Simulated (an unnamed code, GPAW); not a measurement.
# CaH2O2 (model structure): what the settings do to the optical spectrum, part 2 of 2

Settings are changed, step by step, from a base run on CaH2O2 (model structure). The cell was made here by substitution or stacking, whether or not such a phase is known. The cell is first relaxed with the unnamed code.

GPAW 26.7.0; DFT, RPBE, plane-wave PAW (GPAW data sets), scalar-relativistic, RPA, optical limit.

So far. Step 6 (Fewer bands): The static polarisability goes from 0.513 to 0.299 Å. Step 7 (Scissors of 1 eV): The static polarisability goes from 0.513 to 0.461 Å.

### 9. Broadening, 0.5 eV

Only the lines' width or shape changes, not the transitions.

df.py reads:

```python
from gpaw.response.df import DielectricFunction

df = DielectricFunction('full.gpw', frequencies={'type': 'nonlinear', 'domega0': 0.03, 'omega2': 8},
                        ecut=50,
                        eta=0.5,
                        nbands=36,
                        truncation='2D',
                        txt='df.txt')
for direction in ['x']:
    df.get_polarizability(xc='RPA', direction=direction, filename=f'df_{direction}.csv')
```

The run is started by

```sh
OMP_NUM_THREADS=1 python df.py
```

Numbers of over 12 decimals in the logs are rounded to 6 here.

The log of the run:

```text
Using integrator: PointIntegrator
NonLinearFrequencyDescriptor(from 0.000 to 55.235 eV, 478 points)
Nonperiodic BCs:  [False False  True]
Using integrator: PointIntegrator
NonLinearFrequencyDescriptor(from 0.000 to 55.235 eV, 478 points)
Nonperiodic BCs:  [False False  True]

Calculating chi0 body with:
    Ground state adapter containing:
    Number of spins: 1
    Number of kpoints: 324
    Number of irreducible kpoints: 91
    Number of completely occupied states: 12
    Number of partially occupied states: 12

    Linear response parametrization:
    q_c: [0.0, 0.0, 0.0]
[...]
Calculating chi0 optical extensions with:
    Ground state adapter containing:
    Number of spins: 1
    Number of kpoints: 324
    Number of irreducible kpoints: 91
    Number of completely occupied states: 12
    Number of partially occupied states: 12

    Linear response parametrization:
    Number of frequency points: 478
    Planewave cutoff: 50.0
    Number of bands: 36
    Number of planewaves: 179
    Broadening (eta): 0.5
Integrating chi0 head and wings.

Symmetries of q_c:
    Direct symmetries (Uq -> q): 2
    Indirect symmetries (TUq -> q): 2
In total 4 allowed symmetries.

91 groups of equivalent kpoints. 71.913580% reduction.

Integral kind: spectral function wings
```

This step gave:

| Quantity | Value |
| --- | --- |
| static polarisability along x | 0.5113 Å |

The runs together. Absorbance of the free sheet against photon energy; read off at these points:

| photon energy (eV) | base run (%) | broadening, 0.5 eV (%) |
| --- | --- | --- |
| 0.2 | 4.4e-5 | 2.2e-4 |
| 0.4 | 1.8e-4 | 8.7e-4 |
| 0.6 | 4.1e-4 | 0.00199 |
| 0.8 | 7.3e-4 | 0.00360 |
| 1.0 | 0.00117 | 0.00576 |
| 1.2 | 0.00174 | 0.00855 |
| 1.4 | 0.00246 | 0.0121 |
| 1.6 | 0.00337 | 0.0164 |
| 1.8 | 0.00451 | 0.0219 |
| 2.0 | 0.00596 | 0.0288 |
| 2.2 | 0.00783 | 0.0376 |
| 2.4 | 0.0103 | 0.0489 |
| 2.6 | 0.0138 | 0.0639 |
| 2.8 | 0.0188 | 0.0845 |
| 3.0 | 0.0270 | 0.114 |
| 3.2 | 0.0424 | 0.158 |
| 3.4 | 0.0823 | 0.224 |
| 3.6 | 0.271 | 0.313 |
| 3.8 | 0.623 | 0.410 |
| 4.0 | 0.637 | 0.486 |
| 4.2 | 0.597 | 0.540 |
| 4.4 | 0.617 | 0.583 |
| 4.6 | 0.517 | 0.629 |
| 4.8 | 0.663 | 0.689 |
| 5.0 | 0.789 | 0.757 |
| 5.2 | 0.839 | 0.821 |
| 5.4 | 0.873 | 0.878 |
| 5.6 | 0.779 | 0.935 |
| 5.8 | 0.880 | 1.01 |
| 6.0 | 0.795 | 1.11 |
| 6.2 | 0.987 | 1.25 |
| 6.4 | 1.26 | 1.44 |
| 6.6 | 1.51 | 1.68 |
| 6.8 | 1.77 | 1.96 |
| 7.0 | 2.25 | 2.31 |
| 7.2 | 3.33 | 2.67 |
| 7.4 | 3.71 | 3.01 |
| 7.6 | 3.80 | 3.28 |

The static polarisability goes from 0.513 to 0.511 Å.

### 10. Local-field cutoff, 15 eV

Local fields come from the short-wavelength part of the response; the cutoff sets how many plane waves describe it.

df.py reads:

```python
from gpaw.response.df import DielectricFunction

df = DielectricFunction('full.gpw', frequencies={'type': 'nonlinear', 'domega0': 0.03, 'omega2': 8},
                        ecut=15,
                        eta=0.1,
                        nbands=36,
                        truncation='2D',
                        txt='df.txt')
for direction in ['z']:
    df.get_polarizability(xc='RPA', direction=direction, filename=f'df_{direction}.csv')
```

The run is started by

```sh
OMP_NUM_THREADS=1 python df.py
```

The log of the run:

```text
Using integrator: PointIntegrator
NonLinearFrequencyDescriptor(from 0.000 to 55.235 eV, 478 points)
Nonperiodic BCs:  [False False  True]
Using integrator: PointIntegrator
NonLinearFrequencyDescriptor(from 0.000 to 55.235 eV, 478 points)
Nonperiodic BCs:  [False False  True]

Calculating chi0 body with:
    Ground state adapter containing:
    Number of spins: 1
    Number of kpoints: 324
    Number of irreducible kpoints: 91
    Number of completely occupied states: 12
    Number of partially occupied states: 12

    Linear response parametrization:
    q_c: [0.0, 0.0, 0.0]
[...]
Calculating chi0 optical extensions with:
    Ground state adapter containing:
    Number of spins: 1
    Number of kpoints: 324
    Number of irreducible kpoints: 91
    Number of completely occupied states: 12
    Number of partially occupied states: 12

    Linear response parametrization:
    Number of frequency points: 478
    Planewave cutoff: 15.0
    Number of bands: 36
    Number of planewaves: 19
    Broadening (eta): 0.1
Integrating chi0 head and wings.

Symmetries of q_c:
    Direct symmetries (Uq -> q): 2
    Indirect symmetries (TUq -> q): 2
In total 4 allowed symmetries.

91 groups of equivalent kpoints. 71.913580% reduction.

Integral kind: spectral function wings
```

The local-field cutoff is low, so local fields may not be converged.

The runs together. Im polarisability per area against photon energy; read off at these points:

| photon energy (eV) | base run (Å) | local-field cutoff, 15 eV (Å) |
| --- | --- | --- |
| 0.000 | 0 | 0 |
| 0.250 | 6.1e-5 | 6.3e-5 |
| 0.500 | 1.2e-4 | 1.2e-4 |
| 0.750 | 1.9e-4 | 1.9e-4 |
| 1.000 | 2.5e-4 | 2.6e-4 |
| 1.250 | 3.2e-4 | 3.2e-4 |
| 1.500 | 3.9e-4 | 4.0e-4 |
| 1.750 | 4.6e-4 | 4.7e-4 |
| 2.000 | 5.5e-4 | 5.6e-4 |
| 2.250 | 6.4e-4 | 6.5e-4 |
| 2.500 | 7.4e-4 | 7.5e-4 |
| 2.750 | 8.6e-4 | 8.7e-4 |
| 3.000 | 0.00101 | 0.00102 |
| 3.250 | 0.00120 | 0.00121 |
| 3.500 | 0.00148 | 0.00148 |
| 3.750 | 0.00200 | 0.00199 |
| 4.000 | 0.00388 | 0.00379 |
| 4.250 | 0.00943 | 0.00913 |
| 4.500 | 0.0131 | 0.0126 |
| 4.750 | 0.0180 | 0.0171 |
| 5.000 | 0.0265 | 0.0254 |
| 5.250 | 0.0211 | 0.0204 |
| 5.500 | 0.0285 | 0.0280 |
| 5.750 | 0.0221 | 0.0220 |
| 5.969 | 0.0314 | 0.0313 |
| 6.000 | 0.0311 | 0.0311 |
| 6.250 | 0.0257 | 0.0259 |
| 6.500 | 0.0331 | 0.0335 |
| 6.548 | 0.0333 | 0.0338 |
| 6.750 | 0.0262 | 0.0267 |
| 7.000 | 0.0311 | 0.0317 |
| 7.250 | 0.0349 | 0.0354 |
| 7.500 | 0.0393 | 0.0397 |
| 7.750 | 0.0622 | 0.0610 |

### 11. The ladder

Missteps, static runs and runs along another axis are left out of this table.

Results by setting:

| no. | run | static polarisability along x (Å) |
| --- | --- | --- |
| 1 | dielectric function, RPA | 0.5133 |
| 2 | fewer bands | 0.2988 |
| 3 | scissors of 1 eV | 0.4609 |
| 4 | broadening, 0.5 eV | 0.5113 |

### 12. Outcome

| Quantity | Value |
| --- | --- |
| static polarisability along x | 0.513 Å |

**Reading.** The static polarisability, missteps apart, moves most in “fewer bands” (-42 %) and “scissors of 1 eV” (-10 %). It changes by under 1 % in “broadening, 0.5 eV”. On the mesh the gap is 3.65 eV and the least direct gap 3.65 eV. Across the runs of step 11 the static polarisability along x runs from 0.299 Å (fewer bands) to 0.513 Å (dielectric function, RPA). Excitons and phonon-assisted transitions are missing; RPBE gaps are as a rule too small, which pulls the onset down and the polarisability up. The sum runs over mesh points, so small or evenly spaced maxima can still be ripples of the mesh. The curves end at 8 eV, about where the summed bands run out. GPAW gives the polarisability directly, with the Coulomb interaction cut off across the sheet. In this version of GPAW the matrix elements of the optical limit are incomplete, which can lower ε − 1 by up to a tenth where first-row anions or d states rule, and shift it by more in d metals.

[Machine, clock and banner lines and Python warnings are left out of the logs.]

[Logs are printed without paths, hosts, clocks, repeated set-up lines and the standing remarks that a program may print on its own settings, such as how far it seeks lower states.]

[Hosts, paths, dates, database ids (printed as entryN), source tags and the programs' standing remarks are cut or masked in the printed files.]
